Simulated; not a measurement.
# ZnSe (Stilleite, F-43m): pressure against volume, fitted and tested on a withheld row

System: ZnSe (Stilleite, F-43m), 1 Zn and 1 Se in the cell. From the study “ZnSe (Stilleite, F-43m): zone-centre modes under pressure”.

Method: DFT LDA, scalar-relativistic, plane waves, PAW; PAW set soft_1. Settings shared by all rows: cutoff 420 eV. The PAW files were made for PBE; the program adapts parts of them to the functional of the run, but their partial waves stay those of PBE, an approximation that was not tested in this session. Only the zone centre was solved, so an instability at another wavevector cannot show here.

Each row is one cell with its response, relaxed at fixed volume as far as symmetry leaves anything free; energies are extrapolated to zero smearing, and E0 is that at rest; shape and atoms are relaxed in each cell where symmetry leaves them free.

The table, with one value held back:

```
volume (Å³/atom)  pressure (GPa)
          19.413            9.60
          19.845               ?
          20.276            5.10
          20.707            3.21
          21.139            1.51
          21.355            0.73
           21.57            0.00
          22.002           -1.36
          22.433           -2.57
          22.864           -3.66
```

**Question.** Choose a law, fit it, and give the withheld pressure (volume = 19.845 Å³/atom).

**Law.** The bulk modulus is B = −dP/d ln V, and it changes with volume, so the pressure is fitted as a parabola in u = ln(V/21.355). In symbols, P = c0 + c1 u + c2 u², with pressure in GPa.

**Fit.** Least squares on 9 rows gives c0 = 0.72213, c1 = -75.9021 and c2 = 178.122.

```
volume (Å³/atom)          u  computed     fit  computed − fit
          19.413  -0.095343      9.60   9.578           0.022
          20.276  -0.051848      5.10   5.136          -0.036
          20.707  -0.030814      3.21   3.230          -0.020
          21.139  -0.010166      1.51   1.512          -0.002
          21.355          0      0.73   0.722           0.008
           21.57   0.010018      0.00  -0.020           0.020
          22.002   0.029847     -1.36  -1.385           0.025
          22.433   0.049247     -2.57  -2.584           0.014
          22.864   0.068278     -3.66  -3.630          -0.030
```

At V = 21.355, where u = 0, the slope gives B = −dP/d ln V = 75.9 GPa. The fit crosses zero pressure at u = 0.00974, V = 21.56 Å³/atom.

**Prediction.** At volume = 19.845 Å³/atom, u = -0.073334, so the law predicts 7.246 GPa. The computed value is 7.22 GPa, 0.026 below the prediction (0.4 % of it). The row lies between fitted rows, so this is an interpolation. The miss is about equal to the rms residual of the fit, 0.022.

Wall times in the study that this comes from, which may hold more runs than are used here (LDA, ZnSe, 2 atoms, cutoff 420 eV), all on 4 threads of Intel Xeon at 2.70GHz, shared host:

| run | k-mesh | runs | wall time |
| --- | --- | --- | --- |
| cell relaxation | 8×8×8 | 1 | 7 s |
| cell relaxation | 12×12×12 | 1 | 4.6 s |
| DFPT phonons and Raman tensors | 12×12×12 | 1 | 4.9 min |
| SCF | 12×12×12 | 9 | 1.8 to 2.7 s each |
| DFPT phonons | 12×12×12 | 9 | 50 to 65 s each |

[Logs are printed without paths, hosts, clocks, repeated set-up lines and the standing remarks that a program may print on its own settings, such as how far it seeks lower states.]

[Hosts, paths, dates, database ids (printed as entryN), source tags and the programs' standing remarks are cut or masked in the printed files.]
